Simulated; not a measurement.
# Where Li_Si puts its levels in the gap of SiC (P6_3mc)

Charge states of Li_Si in SiC (P6_3mc), set against the band edges. Model: a cell of 108 host atoms with 1 Si taken out and 1 Li put in.

Calculated with an electronic-structure code; place-levels on r2SCAN runs: charge-transition levels and formation energies with image-charge correction and potential alignment at the atomic sites; PAW set soft_1.

**What experiment says.**

“Charge spill-out and work function of few-layer graphene on SiC(0001)” (2018, arxiv:1806.04908) quotes from earlier work for SiC, 6H (bulk crystal, literature): band gap (indirect gap, experimental literature value) 3.03 eV [Literature value cited in passing in the theory part; temperature and measurement method …].

## 1. The structure

The cell holds 108 atoms: 53 Si, 54 C and 1 Li. Cell: a = 9.236 Å, b = 9.236 Å, c = 15.108 Å, α = 90.0°, β = 90.0°, γ = 120.0°. It derives from SiC (space group P6_3mc). Nearest the centre at fractional (0.667, 0.667, 0.500): Li101 at 0.00 Å, C71 at 1.89 Å, C107 at 1.89 Å, C59 at 1.89 Å, C104 at 1.89 Å, Si77 at 3.08 Å, Si53 at 3.08 Å, Si5 at 3.08 Å.

The host's dielectric constants go in as inputs: (7.09, 7.09, 7.35) for the electrons alone, (10.43, 10.43, 10.95) with the ions, computed on the host (DFPT, PBEsol, on the r2SCAN cell), and a cell off the functional's own equilibrium shifts the ionic part.

The cell's shortest repeat is 9.2 Å.

## 2. The runs of each charge state

A transition level is the Fermi level at which two charge states cost the same, so each charge needs its own total energy, at its own relaxed structure.

Random displacements of about 0.05 Å break the site symmetry at the start, so that the relaxation can reach a distorted minimum if there is one. Forces are taken at one point at (¼, ¼, ¼). The cell holds 2 electrons more than the neutral one, with a uniform background that keeps it neutral on the whole. The electron count is odd, so at least one spin is unpaired; this run locks the moment at 1 μB.

The sampling was tested on the host first: at the k-points planned (1x1x1 shifted 0.25 0.25 0.25) its energy lies -0.041 eV an atom from the dense-mesh value, a large miss, so this sampling is coarse for the host.

One of the inputs; charge, spin and start change from state to state.

qm2_M1.relax/input.yaml

```yaml
crystal:
  lattice:
    - [9.23599493, 0.0, 0.0]
    - [-4.61799746, 7.99860624, 0.0]
    - [0.0, 0.0, 15.1078644]
  atoms:
    - { symbol: Si, position: [0.11111111, 0.22222222, 0.8329854] }
    - { symbol: Si, position: [0.22222222, 0.11111111, 0.3329854] }
[... 2 atom lines left out ...]
    - { symbol: Si, position: [0.0, 0.0, 0.49972248] }
[... 17 atom lines left out ...]
    - { symbol: C, position: [0.22222222, 0.44444444, 0.54152848] }
[... 5 atom lines left out ...]
    - { symbol: Si, position: [0.0, 0.66666667, 0.49972248] }
[... 20 atom lines left out ...]
    - { symbol: Si, position: [0.55555556, 0.44444444, 0.3329854] }
    - { symbol: Si, position: [0.55555556, 0.44444444, 0.66650102] }
[... 1 atom line left out ...]
    - { symbol: Si, position: [0.33333333, 0.33333333, 0.49972248] }
[... 5 atom lines left out ...]
    - { symbol: C, position: [0.55555556, 0.44444444, 0.54152848] }
[... 2 atom lines left out ...]
    - { symbol: Si, position: [0.55555556, 0.77777778, 0.3329854] }
    - { symbol: Si, position: [0.55555556, 0.77777778, 0.66650102] }
[... 1 atom line left out ...]
    - { symbol: Si, position: [0.33333333, 0.66666667, 0.49972248] }
[... 5 atom lines left out ...]
    - { symbol: C, position: [0.55555556, 0.77777778, 0.54152848] }
[... 5 atom lines left out ...]
    - { symbol: Si, position: [0.66666667, 0.0, 0.49972248] }
[... 5 atom lines left out ...]
    - { symbol: C, position: [0.88888889, 0.11111111, 0.54152848] }
[... 5 atom lines left out ...]
    - { symbol: Si, position: [0.66666667, 0.33333333, 0.49972248] }
[... 5 atom lines left out ...]
    - { symbol: C, position: [0.88888889, 0.44444444, 0.54152848] }
[... 2 atom lines left out ...]
    - { symbol: Si, position: [0.88888889, 0.77777778, 0.3329854] }
    - { symbol: Si, position: [0.88888889, 0.77777778, 0.66650102] }
[... 1 atom line left out ...]
    - { symbol: Li, position: [0.66666667, 0.66666667, 0.49972248] }
[... 2 atom lines left out ...]
    - { symbol: C, position: [0.66666667, 0.66666667, 0.37436694] }
[... 2 atom lines left out ...]
    - { symbol: C, position: [0.88888889, 0.77777778, 0.54152848] }
    - { symbol: C, position: [0.77777778, 0.88888889, 0.04152848] }
  host:
    repeats: [3, 3, 1]
    atoms:
      - { symbol: Si, position: [0.33333333, 0.66666667, 0.8329854] }
      - { symbol: Si, position: [0.66666667, 0.33333333, 0.3329854] }
      # ... 10 more atoms of the perfect host
total_charge: -2
basis:
  ecutwfc: 500
  xc_grid: 2
hamiltonian:
  xc: r2scan
  pseudopotentials: { kind: paw, paw: { folder: soft_1 } }
kpoints:
  mp_grid: { grid: [1, 1, 1], shift: [0.25, 0.25, 0.25] }
magnetization:
  spin_polarized: true
  initial_magnetization: 1
  spin_locking: { lock_magnetization: hard }
scf:
  occupations: { method: fixed }
  max_iter: 60
output:
  forces: true
  charged_corrections:
    epsilon: [7.09, 7.09, 7.35]
    static_epsilon: [10.43, 10.43, 10.95]
    defect_position: [0.666667, 0.666667, 0.499722]
relax:
  f_tol: 0.02
  max_steps: 80
  random_displacement: { amplitude: 0.05, seed: 141 }
checkpoint:
  write: "../qm2_M1.relax.run"
  compress: false
  write_wavefunctions: true
  write_every: 100000
```

Run with:

```bash
> dft run input.yaml --threads 4 --pin off --max-ram 15073MiB --backend cpu --events-out ev --progress --plain --runs-dir out
```

Defect states can disperse in a cell of this size, so the energy is taken again at a 2×2×2 shifted mesh, on the relaxed structure.

The run of this state that the levels use, under r2SCAN:

qm2_M1.point/input.yaml

```yaml
crystal:
  checkpoint: "../qm2_M1.relax.run"
  host: checkpoint
total_charge: -2
basis:
  ecutwfc: 500
  xc_grid: 2
hamiltonian:
  xc: r2scan
  pseudopotentials: { kind: paw, paw: { folder: soft_1 } }
kpoints:
  mp_grid: { grid: [2, 2, 2], shift: [0.5, 0.5, 0.5] }
magnetization:
  spin_polarized: true
  initial_magnetization: 1
  spin_locking: { lock_magnetization: hard }
scf:
  occupations: { method: fermi_dirac, width: 0.01 }
  max_iter: 60
output:
  forces: true
  eigenvalues: true
  charged_corrections:
    epsilon: [7.09, 7.09, 7.35]
    static_epsilon: [10.43, 10.43, 10.95]
    defect_position: [0.666667, 0.666667, 0.499722]
  eigenstates: { localisation: true }
  populations: true
  efg: {}
  band_densities: [{ bands: [v1, v1] }, { bands: [c1, c1] }]
  write_density: true
  write_potential: true
  volumetric_format: npy
checkpoint:
  read: "../qm2_M1.relax.run"
  write: "../qm2_M1.point.run"
  compress: false
  write_wavefunctions: false
  write_every: 100000
```

Relaxations under r2SCAN at one point at (¼, ¼, ¼); times on 4 threads of Arm Neoverse V1, shared host:

| charge | moment (μB) | occupations | outcome | steps | largest displacement against the far atoms (Å) | time |
| --- | --- | --- | --- | --- | --- | --- |
| −2 | 1 | fixed | converged | 6 | 0.20 | 9.8 min |
| −1 | 0 | fixed | converged | 6 | 0.21 | 5.1 min |
| −1 | 2 | fixed | converged | 8 | 0.20 | 12 min |
| 0 | 1 | fixed | converged | 7 | 0.24 | 9.6 min |
| 0 | 3 | fixed | converged | 8 | 0.21 | 11 min |
| +1 | 0 | fixed | converged | 7 | 0.26 | 4.5 min |
| +1 | 2 | fixed | converged | 7 | 0.23 | 11 min |

Single points under r2SCAN at a 2×2×2 shifted mesh; times on 4 threads of Arm Neoverse V1, shared host:

| charge | moment (μB) | occupations | outcome | time |
| --- | --- | --- | --- | --- |
| −2 | 1 | fermi-dirac | converged | 9.3 min |
| −1 | 0 | fermi-dirac | converged | 4 min |
| −1 | 2 | fermi-dirac | converged | 12 min |
| 0 | 1 | fermi-dirac | converged | 8.9 min |
| 0 | 3 | fermi-dirac | converged | 8.2 min |
| +1 | 0 | fermi-dirac | converged | 4 min |
| +1 | 2 | fermi-dirac | converged | 9 min |

Distances (Å) from Li101 to the nearest atoms after relaxation with r2SCAN:

| charge | moment (μB) | 1. | 2. | 3. | 4. | 5. | 6. |
| --- | --- | --- | --- | --- | --- | --- | --- |
| −2 | 1 | C 1.98 | C 2.00 | C 2.01 | C 2.14 | Si 2.99 | Si 2.99 |
| −1 | 0 | C 1.97 | C 2.07 | C 2.08 | C 2.11 | Si 3.00 | Si 3.01 |
| −1 | 2 | C 1.99 | C 2.00 | C 2.08 | C 2.13 | Si 3.01 | Si 3.01 |
| 0 | 1 | C 2.03 | C 2.07 | C 2.10 | C 2.11 | Si 3.03 | Si 3.04 |
| 0 | 3 | C 2.07 | C 2.07 | C 2.07 | C 2.09 | Si 3.04 | Si 3.04 |
| +1 | 0 | C 2.02 | C 2.03 | C 2.18 | C 2.20 | Si 2.96 | Si 2.96 |
| +1 | 2 | C 2.08 | C 2.08 | C 2.08 | C 2.20 | Si 3.00 | Si 3.00 |

## 3. Placing the levels, r2SCAN

A charged cell interacts with its images and the background, and its potential has another zero than the host's. place-levels removes the first by a point-charge model, screened by the static dielectric constant since the ions have relaxed around the charge, and the second by comparing potentials at atoms far from the defect.

The host is a run of the defect-free crystal in the same cutoffs, grids and k-points, so that basis and sampling errors cancel in part in the differences. The host is run in a cell of 12 atoms on a matching mesh. Its band edges are searched through the zone by a band path, so the gap is smaller than, or equal to, that on the mesh. Chemical potentials are energies per atom of Si (diamond) and Li (bcc), run with the same functional and cutoff.

levels.point.yaml

```yaml
host:
  run: host.point.run
states: [qm2_M1.point.run, qm1.point.run, qm1_M2.point.run, q0_M1.point.run, q0_M3.point.run, qp1.point.run, qp1_M2.point.run]
geometry_from:
  qm2_M1.point.run: qm2_M1.relax.run
  qm1.point.run: qm1.relax.run
  qm1_M2.point.run: qm1_M2.relax.run
  q0_M1.point.run: q0_M1.relax.run
  q0_M3.point.run: q0_M3.relax.run
  qp1.point.run: qp1.relax.run
  qp1_M2.point.run: qp1_M2.relax.run
  host.point.run: host.relax.run
chemical_potentials:
  Si:
    energy: -639.06578
    dataset: <sha256 of the dataset>
  Li:
    energy: -205.132397
    dataset: <sha256 of the dataset>
epsilon: [7.09, 7.09, 7.35]
static_epsilon: [10.43, 10.43, 10.95]
vertical:
  - { from: qm2_M1.point.run, to: qm2_M1.point_neutral.run }
  - { from: qm1.point.run, to: qm1.point_neutral.run }
  - { from: qm1_M2.point.run, to: qm1_M2.point_neutral.run }
  - { from: qp1.point.run, to: qp1.point_neutral.run }
  - { from: qp1_M2.point.run, to: qp1_M2.point_neutral.run }
```

Run with:

```bash
> dft place-levels levels.point.yaml -- --threads 4 --pin off --max-ram 15073MiB
```

Numbers of over 12 decimals in the logs are rounded to 6 here.

Output:

```text
[... repeated set-up lines and file paths are left out, and long positions are rounded to six places ...]
(+1/0) 0.020 eV beneath the valence edge, in the valence band
(0/-1) 0.797 eV above the valence edge, 1.572 eV under the conduction edge
(-1/-2) 1.307 eV above the valence edge, 1.061 eV under the conduction edge
formation energy of charge +1: +5.500 eV with the Fermi level at the valence edge
formation energy of charge 0: +5.480 eV with the Fermi level at the valence edge
formation energy of charge -1: +6.276 eV with the Fermi level at the valence edge
formation energy of charge -2: +7.584 eV with the Fermi level at the valence edge
vertical -2 to 0: no energy, since no alignment is typed
  the change from vertical[0].from (qm2_M1.point.run) to vertical[0].to (qm2_M1.point_neutral.run): by its potential at epsilon [7.09, 7.09, 7.35] it stands at 0.610 0.668 0.502, with an rms radius of about 2.9 Å (1.4 1.7 1.9 Å across the planes of the cell's [...]
vertical -1 to 0: no energy, since no alignment is typed
  the change from vertical[1].from (qm1.point.run) to vertical[1].to (qm1.point_neutral.run): by its potential at epsilon [7.09, 7.09, 7.35] it stands at 0.647 0.737 0.472, with an rms radius of about 2.4 Å (1.1 0.6 2.0 Å across the planes of the cell's [...]
vertical -1 to 0: no energy, since no alignment is typed
  the change from vertical[2].from (qm1_M2.point.run) to vertical[2].to (qm1_M2.point_neutral.run): by its potential at epsilon [7.09, 7.09, 7.35] it stands at 0.699 0.760 0.484, with an rms radius of about 2.6 Å (1.6 0.9 1.8 Å across the planes of the cell's [...]
vertical +1 to 0: no energy, since no alignment is typed
  the change from vertical[3].from (qp1.point.run) to vertical[3].to (qp1.point_neutral.run): by its potential at epsilon [7.09, 7.09, 7.35] it stands at 0.614 0.839 0.545, with an rms radius of about 4.2 Å (2.8 1.5 2.7 Å across the planes of the cell's [...]
vertical +1 to 0: no energy, since no alignment is typed
  the change from vertical[4].from (qp1_M2.point.run) to vertical[4].to (qp1_M2.point_neutral.run): by its potential at epsilon [7.09, 7.09, 7.35] it stands at 0.627 0.702 0.492, with an rms radius of about 2.6 Å (1.4 1.4 1.7 Å across the planes of the cell's [...]
  edges by r2scan, gap 2.368 eV; the host is sampled to repeats of 18.47 Å
  the defect's cells are sampled to repeats of 18.47 Å, like sampling
  charge +1: -47701.9333 eV with its correction of +0.008 eV, at epsilon [10.43, 10.43, 10.95], aligned at sites: -0.1590 eV, mean over 73 atomic sites at or beyond 4.62 Å from the host's site at [0.6663, 0.6671, 0.4997] by the defect at [0.6667, 0.6667, [...]
  charge 0: +0.000 eV for its dipole among its images, +0.002 omitted
  charge -1: -47682.2887 eV with its correction of +0.291 eV, at epsilon [10.43, 10.43, 10.95], aligned at sites: -0.1249 eV, mean over 73 atomic sites at or beyond 4.62 Å from the host's site at [0.6663, 0.6671, 0.4997] by the defect at [0.6667, 0.6667, [...]
  charge -2: -47671.5471 eV with its correction of +0.886 eV, at epsilon [10.43, 10.43, 10.95], aligned at sites: -0.1099 eV, mean over 73 atomic sites at or beyond 4.62 Å from the host's site at [0.6663, 0.6671, 0.4997] by the defect at [0.6667, 0.6667, [...]
  charge +1: states[5] (qp1.point.run) stands 0.356 eV higher, with a moment of 0.00 μB against 2.00
  charge 0: states[3] (q0_M1.point.run) stands 0.067 eV higher, with a moment of 1.00 μB against 3.00
  charge -1: states[1] (qm1.point.run) stands 0.320 eV higher, with a moment of 0.00 μB against 2.00
  states[1] (qm1.point.run): levels filled in part (TS 0.009 eV): its energy is of no whole electron's
  of states[6] (qp1_M2.point.run): it parts from the run at its places by a charge that spreads by about 1.4 Å along one vector (1.4 Å or more is wide), by its potential at epsilon [7.09, 7.09, 7.35], taken for that of held ions (one typed too small widens [...]
  of states[4] (q0_M3.point.run): stability_check_not_made
  of states[2] (qm1_M2.point.run): it parts from the run at its places by a charge that spreads by about 1.6 Å along one vector (1.4 Å or more is wide), by its potential at epsilon [7.09, 7.09, 7.35], taken for that of held ions (one typed too small widens [...]
  of states[0] (qm2_M1.point.run): it parts from the run at its places by a charge that spreads by about 1.7 Å along one vector (1.4 Å or more is wide), by its potential at epsilon [7.09, 7.09, 7.35], taken for that of held ions (one typed too small widens [...]
  of states[5] (qp1.point.run): it parts from the run at its places by a charge that spreads by about 2.8 Å along one vector (1.4 Å or more is wide), by its potential at epsilon [7.09, 7.09, 7.35], taken for that of held ions (one typed too small widens it), [...]
  of states[3] (q0_M1.point.run): stability_check_not_made
  of states[1] (qm1.point.run): the host's ions (past the first shell or, of a walk that freed a part, those that it held) aren't shown at rest: they stand up to 0.046 Å off their sites, 0.69 of a continuum's relaxation, the totals under the two constants [...]
  of vertical[0].from (qm2_M1.point.run): stability_check_not_made; [...]
  of vertical[0].to (qm2_M1.point_neutral.run): it set out from the moments of a save, which an earlier run chose (saved_moments_taken); stability_check_not_made
  vertical[1].from (qm1.point.run): levels filled in part (TS 0.009 eV): its energy is of no whole electron's
  of vertical[1].to (qm1.point_neutral.run): stability_check_not_made
  of vertical[2].from (qm1_M2.point.run): its sublattices stand up to 0.0086 Å off the host's, which by the two runs' forces adds about +0.01 eV to its energy against the host's, and moves the band edges: relax the crystal first, and build the cells on it; [...]
  of vertical[2].to (qm1_M2.point_neutral.run): it set out from the moments of a save, which an earlier run chose (saved_moments_taken); stability_check_not_made
  of vertical[3].from (qp1.point.run): it parts from the run at its places by a charge that spreads by about 2.8 Å along one vector (1.4 Å or more is wide), by its potential at epsilon [7.09, 7.09, 7.35], taken for that of held ions (one typed too small [...]
  of vertical[3].to (qp1.point_neutral.run): stability_check_not_made
  of vertical[4].from (qp1_M2.point.run): stability_check_not_made; [...]
  of vertical[4].to (qp1_M2.point_neutral.run): it set out from the moments of a save, which an earlier run chose (saved_moments_taken); stability_check_not_made
```

The job ended after 1.1 s (4 threads of Arm Neoverse V1, shared host).

(Part 1 of 2 ends here.)

[Logs are printed without paths, hosts, clocks, repeated set-up lines and the standing remarks that a program may print on its own settings, such as how far it seeks lower states.]

[Hosts, paths, dates, database ids (printed as entryN), source tags and the programs' standing remarks are cut or masked in the printed files.]

[Where a table of states has a column of steps, it counts the stored structures, which are thinned; the runs took as many ionic steps or more.]

[A defect's name tells the site on which it was built; relaxed atoms can leave that site.]

[For some hosts the program warned that the k-mesh of the response run may be too coarse for force constants and the static dielectric constant; such warnings are not shown here.]
